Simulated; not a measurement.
**AlP (F-43m): how ε∞ follows the gap**

The empty bands of AlP (F-43m) are shifted up rigidly by Δ, and ε∞ is computed for each shift.

Cell: a, b, c = 3.854, 3.854, 3.854 Å (primitive vectors), 2 atoms.

Method: PBE, independent particles, k-mesh 8×8×8 with interpolation inside its cells, Gaussian parameter 0.1 eV.

Launch of the response step: `dft run input.yaml --threads 4 --pin off --max-ram 8192MiB --backend cpu --events-out ev --progress --plain --runs-dir out`. The series took 15 s in all, on 4 threads of Arm Neoverse V1, with other jobs on the host.

| Δ (eV) | ε∞ |
| --- | --- |
| 0.00 | ? |
| 0.40 | 8.132 |
| 0.80 | 7.643 |
| 1.20 | 7.218 |
| 1.60 | 6.847 |
| 2.00 | 6.518 |

With one effective transition at E₀ and fixed dipole strength, ε∞ − 1 = A/(E₀ + Δ), so 1/(ε∞ − 1) is linear in Δ.

Working, on the rows shown:

| x = Δ (eV) | y = 1/(ε∞ − 1) |
| --- | --- |
| 0.4 | 0.140213 |
| 0.8 | 0.150534 |
| 1.2 | 0.160823 |
| 1.6 | 0.171028 |
| 2 | 0.181225 |

Means: x̄ = 1.2, ȳ = 0.16076. Σ(x − x̄)(y − ȳ) = 0.04101, Σ(x − x̄)² = 1.6. Slope = 0.04101 / 1.6 = 0.02563; intercept = ȳ − slope · x̄ = 0.13001. Turned back into ε∞, the line misses the rows shown by at most 0.0024.

What does the fit predict for the withheld row, and how well does it do?

At x = 0 the line gives y = 0.13001, that is 8.692. The run gave 8.702, so the extrapolation is off by 0.01, 0.5 % of the range in the table.

Refitted with all rows, the slope is 0.02569 and the intercept 0.12992. These give E₀ = intercept/slope = 5.1 eV, far above the least direct gap of 3.35 eV: most of the screening comes from transitions well over the edge. Over the first step ε∞ falls by 16 % per eV. The cell comes from an older database entry, whose edges can be off by a per cent or so. Excitons are left out and so are local fields; PBE gaps are as a rule too small.
